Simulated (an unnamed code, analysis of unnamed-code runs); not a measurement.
## Charge state −1 of SnV (split vacancy) in C (Fd-3m)

Wanted: the geometry of SnV (split vacancy) at charge −1 in C (Fd-3m), and the states that it brings. We take a cell of 64 host atoms with 2 C taken out and 1 Sn put in.

Method: plane-wave PAW DFT, HSE06; relaxation and single points of a defect supercell at fixed charge in a uniform background, in the unnamed code.

In doubt: the hybrid run may have settled on a false gap or state, so the values of those runs are not to be relied on; a hybrid run on one k-point, which bears on gaps, levels and energies.

### Step 1. The structure

The cell holds 63 atoms: 62 C and 1 Sn. Cell: a = 7.108 Å, b = 7.108 Å, c = 7.108 Å, α = 90.0°, β = 90.0°, γ = 90.0°. It derives from C (space group Fd-3m). Nearest the centre at fractional (0.438, 0.438, 0.562): Sn63 at 0.00 Å, C22 at 1.94 Å, C37 at 1.94 Å, C59 at 1.94 Å, C41 at 1.94 Å, C12 at 1.94 Å, C26 at 1.94 Å, C27 at 2.63 Å. The cell carries charge −1.

Known beforehand: the electronic dielectric constant, 5.87, and the static one, 5.87, from a response run on this crystal (DFPT, PBEsol) at that run's own cell.

The cell's shortest repeat is 7.1 Å.

Spin is on, and the cell's moment is fixed at 1 μB.

### Step 2. Relaxing the atoms, HSE06

Random displacements of about 0.05 Å break the site symmetry at the start, so that the relaxation can reach a distorted minimum if there is one. Forces are taken at the zone centre alone. The cell holds 1 electron more than the neutral one, with a uniform background that keeps it neutral on the whole. The electron count is odd, so at least one spin is unpaired; this run locks the moment at 1 μB.

qm1_M1.relax_smeared/input.yaml

```yaml
crystal:
  lattice:
    - [7.107606, 0.0, 0.0]
    - [0.0, 7.107606, 0.0]
    - [0.0, 0.0, 7.107606]
  atoms:
    - { symbol: C, position: [0.0, 0.0, 0.0] }
    - { symbol: C, position: [0.0, 0.25, 0.25] }
    - { symbol: C, position: [0.25, 0.0, 0.25] }
    - { symbol: C, position: [0.25, 0.25, 0.0] }
    - { symbol: C, position: [0.125, 0.125, 0.125] }
    - { symbol: C, position: [0.125, 0.375, 0.375] }
    - { symbol: C, position: [0.375, 0.125, 0.375] }
    - { symbol: C, position: [0.375, 0.375, 0.125] }
    - { symbol: C, position: [0.0, 0.0, 0.5] }
    - { symbol: C, position: [0.0, 0.25, 0.75] }
    - { symbol: C, position: [0.25, 0.0, 0.75] }
    - { symbol: C, position: [0.25, 0.25, 0.5] }
    - { symbol: C, position: [0.125, 0.125, 0.625] }
    - { symbol: C, position: [0.125, 0.375, 0.875] }
    - { symbol: C, position: [0.375, 0.125, 0.875] }
    - { symbol: C, position: [0.0, 0.5, 0.0] }
    - { symbol: C, position: [0.0, 0.75, 0.25] }
    - { symbol: C, position: [0.25, 0.5, 0.25] }
    - { symbol: C, position: [0.25, 0.75, 0.0] }
    - { symbol: C, position: [0.125, 0.625, 0.125] }
    - { symbol: C, position: [0.125, 0.875, 0.375] }
    - { symbol: C, position: [0.375, 0.625, 0.375] }
    - { symbol: C, position: [0.375, 0.875, 0.125] }
    - { symbol: C, position: [0.0, 0.5, 0.5] }
    - { symbol: C, position: [0.0, 0.75, 0.75] }
    - { symbol: C, position: [0.25, 0.5, 0.75] }
    - { symbol: C, position: [0.25, 0.75, 0.5] }
    - { symbol: C, position: [0.125, 0.625, 0.625] }
    - { symbol: C, position: [0.125, 0.875, 0.875] }
    - { symbol: C, position: [0.375, 0.625, 0.875] }
    - { symbol: C, position: [0.375, 0.875, 0.625] }
    - { symbol: C, position: [0.5, 0.0, 0.0] }
    - { symbol: C, position: [0.5, 0.25, 0.25] }
    - { symbol: C, position: [0.75, 0.0, 0.25] }
    - { symbol: C, position: [0.75, 0.25, 0.0] }
    - { symbol: C, position: [0.625, 0.125, 0.125] }
    - { symbol: C, position: [0.625, 0.375, 0.375] }
    - { symbol: C, position: [0.875, 0.125, 0.375] }
    - { symbol: C, position: [0.875, 0.375, 0.125] }
    - { symbol: C, position: [0.5, 0.0, 0.5] }
    - { symbol: C, position: [0.5, 0.25, 0.75] }
    - { symbol: C, position: [0.75, 0.0, 0.75] }
    - { symbol: C, position: [0.75, 0.25, 0.5] }
    - { symbol: C, position: [0.625, 0.125, 0.625] }
    - { symbol: C, position: [0.625, 0.375, 0.875] }
    - { symbol: C, position: [0.875, 0.125, 0.875] }
    - { symbol: C, position: [0.875, 0.375, 0.625] }
    - { symbol: C, position: [0.5, 0.5, 0.0] }
    - { symbol: C, position: [0.5, 0.75, 0.25] }
    - { symbol: C, position: [0.75, 0.5, 0.25] }
    - { symbol: C, position: [0.75, 0.75, 0.0] }
    - { symbol: C, position: [0.625, 0.625, 0.125] }
    - { symbol: C, position: [0.625, 0.875, 0.375] }
    - { symbol: C, position: [0.875, 0.625, 0.375] }
    - { symbol: C, position: [0.875, 0.875, 0.125] }
    - { symbol: C, position: [0.5, 0.75, 0.75] }
    - { symbol: C, position: [0.75, 0.5, 0.75] }
    - { symbol: C, position: [0.75, 0.75, 0.5] }
    - { symbol: C, position: [0.625, 0.625, 0.625] }
    - { symbol: C, position: [0.625, 0.875, 0.875] }
    - { symbol: C, position: [0.875, 0.625, 0.875] }
    - { symbol: C, position: [0.875, 0.875, 0.625] }
    - { symbol: Sn, position: [0.4375, 0.4375, 0.5625] }
  host:
    repeats: [2, 2, 2]
    atoms:
      - { symbol: C, position: [0.0, 0.0, 0.0] }
      - { symbol: C, position: [0.0, 0.5, 0.5] }
      # ... 6 more atoms of the perfect host
total_charge: -1
basis:
  ecutwfc: 420
  xc_grid: 2
hamiltonian:
  xc: hse06
kpoints:
  mp_grid: { grid: [1, 1, 1] }
magnetization:
  spin_polarized: true
  initial_magnetization: 1
  spin_locking: { lock_magnetization: hard }
scf:
  occupations: { method: fermi_dirac, width: 0.01 }
  max_iter: 60
output:
  forces: true
  charged_corrections:
    epsilon: 5.87
    static_epsilon: 5.87
    defect_position: [0.4375, 0.4375, 0.5625]
relax:
  f_tol: 0.01
  max_steps: 80
  random_displacement: { amplitude: 0.05, seed: 6571 }
checkpoint:
  write: "../qm1_M1.relax_smeared.run"
  compress: false
  write_wavefunctions: true
  write_every: 100000
```

The run is started by

```
$ dft run input.yaml --threads 4 --pin off --max-ram 11304MiB --backend cpu --events-out ev --progress --plain --runs-dir out
```

Numbers of over 12 decimals in the logs are rounded to 6 here.

The log of the run:

```text
[... repeated set-up lines and file paths are left out, and long positions are rounded to six places ...]
exact exchange: scf.exx.singularity resolves to wigner_seitz, which cuts the screened interaction at the faces of the exchange supercell's Wigner-Seitz cell, so that each pair interacts once, at the shortest of its separations (the periodic images that this [...]
Engine: dft, aarch64-unknown-linux-gnu
Pseudopotentials: kind: paw
Pseudopotential: C, paw, valence charge 4, recommended cutoff 420 eV (normal), C.paw
Pseudopotential: Sn, paw, valence charge 14, recommended cutoff 420 eV (normal), Sn.paw
Functional definition: HSE06
  parameter a = 0.25
  parameter omega = 0.11/bohr
  exchange = pbe_x - a*pbe_x_sr(omega) + a*exact_x_sr(omega)
  correlation = pbe_c
Crystal: 63 atoms, lattice volume = 359.062 Å³
Basis set: ecut = 420 eV, 7075 PW (Γ), exchange–correlation on 96×96×96 points (8 copies of the dense FFT grid, shifted against one another)
Bands: 195, of which v1, the nominal top of the filled ones, is band 132 counted from 1 (131 counted from 0)
Symmetry: 1 space group operations
k-points: 1
Non-local potential: C, projectors of the file, l = 0: 2, l = 1: 2, l = 2: 1
Non-local potential: Sn, projectors of the file, l = 0: 2, l = 1: 2, l = 2: 2, l = 3: 2
PAW form: soft (Blöchl's): semilocal exchange-correlation on the pseudo side does not see the compensation charge
PAW frozen core: C, regenerated for the run's functional, and the local potential with it (the file was generated under x = pbe(κ = 0.804, μ = 0.219515), c = pbe(β = 0.066725))
PAW frozen core: Sn, regenerated for the run's functional, and the local potential with it (the file was generated under x = pbe(κ = 0.804, μ = 0.219515), c = pbe(β = 0.066725))
PAW one-centre angular grid: C, 110 points (default); XC on 64 Gauss nodes
PAW one-centre angular grid: Sn, 590 points (default); XC on 64 Gauss nodes
Initial density: superposition of atomic densities (chi_scale 0.1, normalization cell, long waves kept (reshape's long-wave potential 0.23 eV rms))
Starting moments: Σ|m| = 1 μB on 63 of 63 sites
Initial wavefunctions: pseudopotential atomic-orbital guess
Functional: x = pbe(κ = 0.804, μ = 0.219515), c = pbe(β = 0.066725), warm-up for x = pbe(κ = 0.804, μ = 0.219515) + 0.25 (exact − pbe) at short range (hse, ω = 0.207870 Å⁻¹), c = pbe(β = 0.066725); [...]
iter 1 solved again at ethr=2.54e-2 eV; its pass at ethr=1.00e-1 eV (dr2=6.68e1 eV) is discarded
SCF iter   1: F=—  HF=-21555.333751 eV  |F-HF|=—  |Δ(HF+E_count)|=         —  Δρ=7.61e-2 (↑7.61e-2 ↓7.37e-2)  dr2=6.67e1  dr2_m=4.88e-2  M=1.000 μB ∫|m|=1.003 μB  β_m=0.30  ethr=2.54e-2  ⟨swp⟩=2.0  Hψ=2191  notcnv=0
preconditioner: auto → none  [insulator: Δε(μ)=0.215 eV  Ē_g=17.635 eV  σ=0.010 eV  W_gap=1.00  n_scr=92 (ndim 8)  ℏωp=31.8 eV  f_vac=0.000  D(μ)=0.00/eV (n_scr^D=0)]
SCF iter   2: F=—  HF=-21540.715554 eV  |F-HF|=—  |Δ(HF+E_count)|=    1.46e1  Δρ=4.68e-2 (↑4.68e-2 ↓4.65e-2)  dr2=2.18e1  dr2_m=9.25e-2  M=1.000 μB ∫|m|=1.008 μB  β_m=0.43  ethr=2.54e-2  ⟨swp⟩=6.0  Hψ=976  notcnv=0
SCF iter   3: F=—  HF=-21537.388190 eV  |F-HF|=—  |Δ(HF+E_count)|=    3.33e0  Δρ=2.20e-2 (↑1.95e-2 ↓2.20e-2)  dr2=1.13e1  dr2_m=6.27e-2  M=1.000 μB ∫|m|=1.047 μB  β_m=0.38  ethr=8.28e-3  ⟨swp⟩=7.0  Hψ=1119  notcnv=0
iter 4 solved again at ethr=1.19e-4 eV; its pass at ethr=4.32e-3 eV (dr2=3.14e-1 eV) is discarded
SCF iter   4: F=—  HF=-21535.068328 eV  |F-HF|=—  |Δ(HF+E_count)|=    2.32e0  Δρ=7.45e-3 (↑4.80e-3 ↓7.45e-3)  dr2=3.15e-1  dr2_m=3.00e-2  M=1.000 μB ∫|m|=1.064 μB  β_m=0.39  ethr=1.19e-4  ⟨swp⟩=4.0  Hψ=1932  notcnv=0
SCF iter   5: F=—  HF=-21535.130682 eV  |F-HF|=—  |Δ(HF+E_count)|=   6.24e-2  Δρ=1.05e-2 (↑3.13e-3 ↓1.05e-2)  dr2=7.08e-1  dr2_m=6.96e-2  M=1.000 μB ∫|m|=1.075 μB  β_m=0.31  ethr=1.19e-4  ⟨swp⟩=6.0  Hψ=1103  notcnv=0
SCF iter   6: F=—  HF=-21535.085141 eV  |F-HF|=—  |Δ(HF+E_count)|=   4.55e-2  Δρ=3.34e-3 (↑2.16e-3 ↓3.34e-3)  dr2=4.69e-2  dr2_m=8.75e-3  M=1.000 μB ∫|m|=1.064 μB  β_m=0.32  ethr=1.19e-4  ⟨swp⟩=4.0  Hψ=885  notcnv=0
SCF iter   7: F=—  HF=-21535.091491 eV  |F-HF|=—  |Δ(HF+E_count)|=   6.35e-3  Δρ=2.48e-3 (↑1.25e-3 ↓2.48e-3)  dr2=1.88e-2  dr2_m=5.99e-3  M=1.000 μB ∫|m|=1.071 μB  β_m=0.37  ethr=1.78e-5  ⟨swp⟩=6.0  Hψ=1061  notcnv=0
SCF iter   8: F=—  HF=-21535.098575 eV  |F-HF|=—  |Δ(HF+E_count)|=   7.08e-3  Δρ=2.60e-3 (↑5.97e-4 ↓2.60e-3)  dr2=4.56e-2  dr2_m=4.18e-3  M=1.000 μB ∫|m|=1.074 μB  β_m=0.28  ethr=7.14e-6  ⟨swp⟩=6.5  Hψ=1061  notcnv=0
SCF iter   9: F=—  HF=-21535.096716 eV  |F-HF|=—  |Δ(HF+E_count)|=   1.86e-3  Δρ=8.90e-4 (↑3.92e-4 ↓8.90e-4)  dr2=1.63e-3  dr2_m=1.23e-3  M=1.000 μB ∫|m|=1.078 μB  β_m=0.27  ethr=7.14e-6  ⟨swp⟩=3.5  Hψ=711  notcnv=0
SCF iter  10: F=—  HF=-21535.097188 eV  |F-HF|=—  |Δ(HF+E_count)|=   4.72e-4  Δρ=1.06e-3 (↑2.71e-4 ↓1.06e-3)  dr2=3.09e-3  dr2_m=1.39e-3  M=1.000 μB ∫|m|=1.082 μB  β_m=0.27  ethr=6.19e-7  ⟨swp⟩=3.5  Hψ=772  notcnv=0
SCF iter  11: F=—  HF=-21535.097552 eV  |F-HF|=—  |Δ(HF+E_count)|=   3.64e-4  Δρ=8.76e-4 (↑1.70e-4 ↓8.76e-4)  dr2=2.48e-3  dr2_m=8.72e-4  M=1.000 μB ∫|m|=1.085 μB  β_m=0.31  ethr=6.19e-7  ⟨swp⟩=3.0  Hψ=668  notcnv=0
SCF iter  12: F=—  HF=-21535.097711 eV  |F-HF|=—  |Δ(HF+E_count)|=   1.59e-4  Δρ=5.12e-4 (↑8.24e-5 ↓5.12e-4)  dr2=9.04e-4  dr2_m=2.76e-4  M=1.000 μB ∫|m|=1.087 μB  β_m=0.35  ethr=6.19e-7  ⟨swp⟩=3.5  Hψ=682  notcnv=0
SCF iter  13: F=—  HF=-21535.097739 eV  |F-HF|=—  |Δ(HF+E_count)|=   2.79e-5  Δρ=1.98e-4 (↑4.15e-5 ↓1.98e-4)  dr2=1.54e-4  dr2_m=3.59e-5  M=1.000 μB ∫|m|=1.089 μB  β_m=0.47  ethr=3.44e-7  ⟨swp⟩=3.0  Hψ=719  notcnv=0
SCF iter  14: F=—  HF=-21535.097741 eV  |F-HF|=—  |Δ(HF+E_count)|=   1.87e-6  Δρ=9.34e-5 (↑2.16e-5 ↓9.34e-5)  dr2=4.07e-5  dr2_m=7.70e-6  M=1.000 μB ∫|m|=1.089 μB  β_m=0.45  ethr=5.84e-8  ⟨swp⟩=3.0  Hψ=670  notcnv=0
SCF iter  15: F=—  HF=-21535.097740 eV  |F-HF|=—  |Δ(HF+E_count)|=   4.19e-7  Δρ=1.52e-5 (↑9.14e-6 ↓1.52e-5)  dr2=8.19e-7  dr2_m=3.19e-7  M=1.000 μB ∫|m|=1.088 μB  β_m=0.48  ethr=1.55e-8  ⟨swp⟩=3.5  Hψ=675  notcnv=0
SCF iter  16: F=—  HF=-21535.097741 eV  |F-HF|=—  |Δ(HF+E_count)|=   4.26e-7  Δρ=6.00e-6 (↑5.34e-6 ↓6.00e-6)  dr2=1.69e-7  dr2_m=7.20e-8  M=1.000 μB ∫|m|=1.088 μB  β_m=0.48  ethr=3.12e-10  ⟨swp⟩=4.0  Hψ=872  notcnv=0
SCF iter  17: F=—  HF=-21535.097741 eV  |F-HF|=—  |Δ(HF+E_count)|=   6.69e-8  Δρ=9.78e-6 (↑2.47e-6 ↓9.78e-6)  dr2=4.50e-7  dr2_m=9.40e-8  M=1.000 μB ∫|m|=1.088 μB  β_m=0.41  ethr=6.44e-11  ⟨swp⟩=4.0  Hψ=762  notcnv=0
[...]
SCF iter   5: F=—  HF=-21551.544183 eV  |F-HF|=—  |Δ(HF+E_count)|=   2.56e-7  Δρ=5.92e-6 (↑2.80e-6 ↓5.92e-6)  dr2=2.39e-7  dr2_m=5.10e-8  M=1.000 μB ∫|m|=1.214 μB  β_m=0.89  ethr=6.50e-11  ⟨swp⟩=4.5  Hψ=849  notcnv=0
SCF iter   6: F=—  HF=-21551.544183 eV  |F-HF|=—  |Δ(HF+E_count)|=   3.03e-7  Δρ=3.19e-6 (↑2.73e-6 ↓3.19e-6)  dr2=2.08e-7  dr2_m=1.51e-8  M=1.000 μB ∫|m|=1.214 μB  β_m=0.81  ethr=6.05e-11  ⟨swp⟩=4.5  Hψ=940  notcnv=0
SCF iter   7: F=—  HF=-21551.544184 eV  |F-HF|=—  |Δ(HF+E_count)|=   1.85e-7  Δρ=2.50e-6 (↑1.25e-6 ↓2.50e-6)  dr2=1.04e-7  dr2_m=4.59e-9  M=1.000 μB ∫|m|=1.214 μB  β_m=0.75  ethr=6.05e-11  ⟨swp⟩=5.0  Hψ=946  notcnv=0
SCF iter   8: F=-21551.544184 eV  HF=-21551.544184 eV  |F-HF|=2.35e-8  |Δ(HF+E_count)|=   5.10e-8  Δρ=9.52e-7 (↑8.15e-7 ↓9.52e-7)  dr2=2.61e-8  dr2_m=3.92e-10  M=1.000 μB ∫|m|=1.214 μB  ethr=3.19e-11  ⟨swp⟩=5.0  Hψ=982  notcnv=0
SCF 38 converged in 8 iterations: F = -21551.544184 eV  dr2 = 2.61e-8
  Residual-converged pass: ⟨swp⟩=2.0  Hψ=426  notcnv=0  max |occ|·‖R‖ = 6.4e-6 eV (tolerance 6.7e-6 eV)  dr2=2.61e-8  dr2_m=3.92e-10  dr2_onsite=1.74e-10  max |Δocc| = 3.2e-24
hybrid outer 1: dexx = +2.269e-5 eV, tail = 6.19e-8 eV
SCF iter   1: F=—  HF=-21551.544184 eV  |F-HF|=—  |Δ(HF+E_count)|=         —  Δρ=1.27e-6 (↑1.01e-6 ↓1.27e-6)  dr2=4.15e-8  dr2_m=6.50e-10  M=1.000 μB ∫|m|=1.214 μB  β_m=0.30  ethr=1.18e-10  ⟨swp⟩=9.5  Hψ=1166  notcnv=0
iter 2 solved again at ethr=1.00e-12 eV; its pass at ethr=1.57e-11 eV (dr2=9.37e-10 eV) is discarded
SCF iter   2: F=—  HF=-21551.544184 eV  |F-HF|=—  |Δ(HF+E_count)|=   1.14e-8  Δρ=4.20e-7 (↑4.15e-7 ↓4.20e-7)  dr2=1.64e-9  dr2_m=2.16e-10  M=1.000 μB ∫|m|=1.214 μB  β_m=0.30  ethr=1.88e-12 (applied; sched 1.00e-12)  ⟨swp⟩=2.0  Hψ=1371  notcnv=0
SCF iter   3: F=—  HF=-21551.544184 eV  |F-HF|=—  |Δ(HF+E_count)|=   2.22e-9  Δρ=4.12e-7 (↑3.14e-7 ↓4.12e-7)  dr2=2.51e-9  dr2_m=1.04e-10  M=1.000 μB ∫|m|=1.214 μB  β_m=0.60  ethr=1.94e-12 (applied; sched 1.00e-12)  ⟨swp⟩=3.5  Hψ=672  notcnv=0
SCF iter   4: F=-21551.544184 eV  HF=-21551.544184 eV  |F-HF|=5.31e-10  |Δ(HF+E_count)|=  3.02e-10  Δρ=2.34e-7 (↑2.34e-7 ↓1.51e-7)  dr2=6.41e-10  dr2_m=3.89e-11  M=1.000 μB ∫|m|=1.214 μB  ethr=2.10e-12 (applied; sched 1.00e-12)  ⟨swp⟩=3.5  Hψ=716  notcnv=0
SCF 39 converged in 4 iterations: F = -21551.544184 eV  dr2 = 6.41e-10
  Residual-converged pass: ⟨swp⟩=3.0  Hψ=664  notcnv=0  max |occ|·‖R‖ = 4.2e-7 eV (tolerance 4.3e-7 eV)  dr2=6.64e-10  dr2_m=3.88e-11  dr2_onsite=9.40e-12  max |Δocc| = 2.6e-25
hybrid outer 2: dexx = +1.977e-9 eV, tail = 1.38e-9 eV, Δε = 6.53e-5 eV (about 1.34e-5 eV left of the loop's levels), ΔF = 4.47e-4 eV/Å (tail 7.69e-4)
the filled states extend beyond the cell (their overlap across the Brillouin zone is 0.327, against 0 in a metal and nearly 1 for localised states). With one k-point a hybrid's gap, moments and forces can then be wrong. [...]
this state was not tested for a lower state beside it, because the functional holds exact exchange (a hybrid, or Hartree-Fock), whose exchange loop this test does not read (fock_operator); [...]
relax step  14: F+E_penalty+E_count = -21551.54418363 eV  Δ(F+E_penalty+E_count) = -1.952e-6 eV  max|allowed force component| = 1.436e-3 eV/Å  Δτ_max = 0.0002 Å  (12 SCF iters, accepted)
hybrid SCF converged: 2 outer / 12 inner (+0 warm-up), last move |dexx| = 1.98e-9 eV, tail = 1.38e-9 eV
Magnetization: 1.0000 μB (132.0000 up, 131.0000 down)
Absolute magnetization: 1.2231 μB (∫|ρ↑−ρ↓|, with the PAW one-centre terms)
Spin contamination: 0.0053 ħ² per cell (⟨S²⟩ above its minimum at these occupations)
Per-site moments (μB) at R_I (Å): [(0.0014516, 0.631076), (0.011376, 0.625261), (0.011375, 0.625254), [... 60 left out ...]
Free energy (F): -21551.544184 eV
Harris-Foulkes:  -21551.544184 eV  (|F-HF|=5.31e-10)
Internal energy: -21551.544184 eV  (E = F + TS)
E sigma→0 (E₀):  -21551.544184 eV
Fermi energy:    15.854558 (↑ 17.074943, ↓ 15.854558) eV
--- Per-component energies (eV) ---
  E_band       = 817.293928
  E_kinetic    = 6012.524589
  E_local      = -4339.966564  (includes V_loc(G=0)·N_el)
  E_nonlocal   = 1603.769935
  E_hartree    = 1302.360209
  E_xc         = -2770.322157
  E_vxc        = -3113.619452  (∫ρ·V_xc dr)
  E_exx        = -612.287397  (= α·E_x^exact, valence–valence)
  E_paw        = -10358.497495  (= ΣΔE_a)
  E_vpaw       = -725.560778  (= ΣTr[D̂ρ^β])
  E_aug_tail   = 0.000505  (compensation charges beyond the density's cutoff)
  E_ewald      = -12388.317152
  E_core_change = -0.808658  (= ΣΔE_core)
  E_smearing   = -0.000000  (= −TS)
  E_closure    = -0.000000  (closes the sum)
  E_deformation_potential = -22.348224  (in the stress; not in F)
  Σ components = -21551.544184   (vs F -21551.544184, Δ=-3.64e-12)
--- Forces (eV/Å), atoms counted from 1 ---
  atom   1  C      0.00019943     0.00058562     0.00033390
  atom   2  C     -0.00013578     0.00018235    -0.00016728
  [... 9 atoms left out ...]
  atom  12  C      0.00096185     0.00102114     0.00084651
  [... 9 atoms left out ...]
  atom  22  C      0.00044841    -0.00018663    -0.00133633
  [... 3 atoms left out ...]
  atom  26  C      0.00052036     0.00025100     0.00125095
  [... 10 atoms left out ...]
  atom  37  C      0.00008937    -0.00002023    -0.00135830
  [... 3 atoms left out ...]
  atom  41  C     -0.00014507     0.00076367     0.00143621
  [... 1 atom left out ...]
  atom  43  C     -0.00079679     0.00026676     0.00065281
  [... 12 atoms left out ...]
  atom  56  C      0.00027103     0.00065654     0.00042050
  atom  57  C      0.00051367     0.00049817     0.00036045
  [... 1 atom left out ...]
  atom  59  C     -0.00135120    -0.00125972    -0.00008728
  [... 3 atoms left out ...]
  atom  63  Sn     0.00015297     0.00003767     0.00059799
  max |Σ_I F_I| component: 1.17e-5 eV/Å
--- Charged-cell corrections in eV (Makov–Payne, q = -1.000 e, ε = 5.870) ---
  F (periodic)     = -21551.544184  (uncorrected; the corrections below are reported, never added to it)
  E_corr1          = +0.489627  (monopole, q²α_M/2εL)
  F Makov-Payne    = -21551.054557  (F + E_corr1; no measured alignment; for a localised charge, not one spread in a band: unchecked)
  no potential alignment in this run, which stands beside a crystal: run the host's input off dft write-host-input, and read the two finished runs by dft place-levels (neither reads a slab, a wire or a sheet, whose cell leaves a vacuum)
--- Band table (eV) ---
  k-point 0 ↑: bands = ["-10.4225", "-9.0986", "-8.9342", "-8.6551", [... 169 left out ...] "24.9530", "24.9635", "24.9860", "24.9933"]
  k-point 0 ↓: bands = ["-10.4001", "-8.9526", "-8.9139", "-8.6524", [... 169 left out ...] "24.9776", "24.9937", "25.0046", "25.0065"]
  guard bands above this table: 18 of the run's 195 bands. The solve was not asked for them (output.publish_guard_bands: true or output.eigenvalues: true publishes all)
--- Relaxed structure (14 steps of the walk, 14 accepted, 0 SCFs on fresh bases) ---
  F+E_penalty+E_count = -21551.54418363 eV   max|allowed force component| = 1.436e-3 eV/Å
  atoms:
    - { symbol: C, position: [0.000595, 0.000860, -0.000606] }
    - { symbol: C, position: [-0.002370, 0.249192, 0.246378] }
    [... 9 atoms left out ...]
    - { symbol: C, position: [0.237376, 0.237635, 0.480533] }
    [... 9 atoms left out ...]
    - { symbol: C, position: [0.355626, 0.637059, 0.365018] }
    [... 3 atoms left out ...]
    - { symbol: C, position: [0.237834, 0.519260, 0.760185] }
    [... 10 atoms left out ...]
    - { symbol: C, position: [0.636786, 0.355893, 0.365019] }
    [... 3 atoms left out ...]
    - { symbol: C, position: [0.518996, 0.238093, 0.760184] }
    [... 1 atom left out ...]
    - { symbol: C, position: [0.755741, 0.243107, 0.497106] }
    [... 12 atoms left out ...]
    - { symbol: C, position: [0.501459, 0.754950, 0.756004] }
    - { symbol: C, position: [0.754682, 0.501723, 0.756001] }
    [... 1 atom left out ...]
    - { symbol: C, position: [0.637248, 0.637519, 0.644667] }
    [... 3 atoms left out ...]
    - { symbol: Sn, position: [0.437310, 0.437577, 0.562600] }
```

The job ended after 13 min (4 threads of Arm Neoverse V1, shared host; peak memory 1.2 GiB; 47 min of CPU time).

(Continued in part 2 of 2.)

[Logs are printed without paths, hosts, clocks, repeated set-up lines and the standing remarks that a program may print on its own settings, such as how far it seeks lower states.]

[Hosts, paths, dates, database ids (printed as entryN), source tags and the programs' standing remarks are cut or masked in the printed files.]

[A defect's name tells the site on which it was built; relaxed atoms can leave that site.]

[For some hosts the program warned that the k-mesh of the response run may be too coarse for force constants and the static dielectric constant; such warnings are not shown here.]
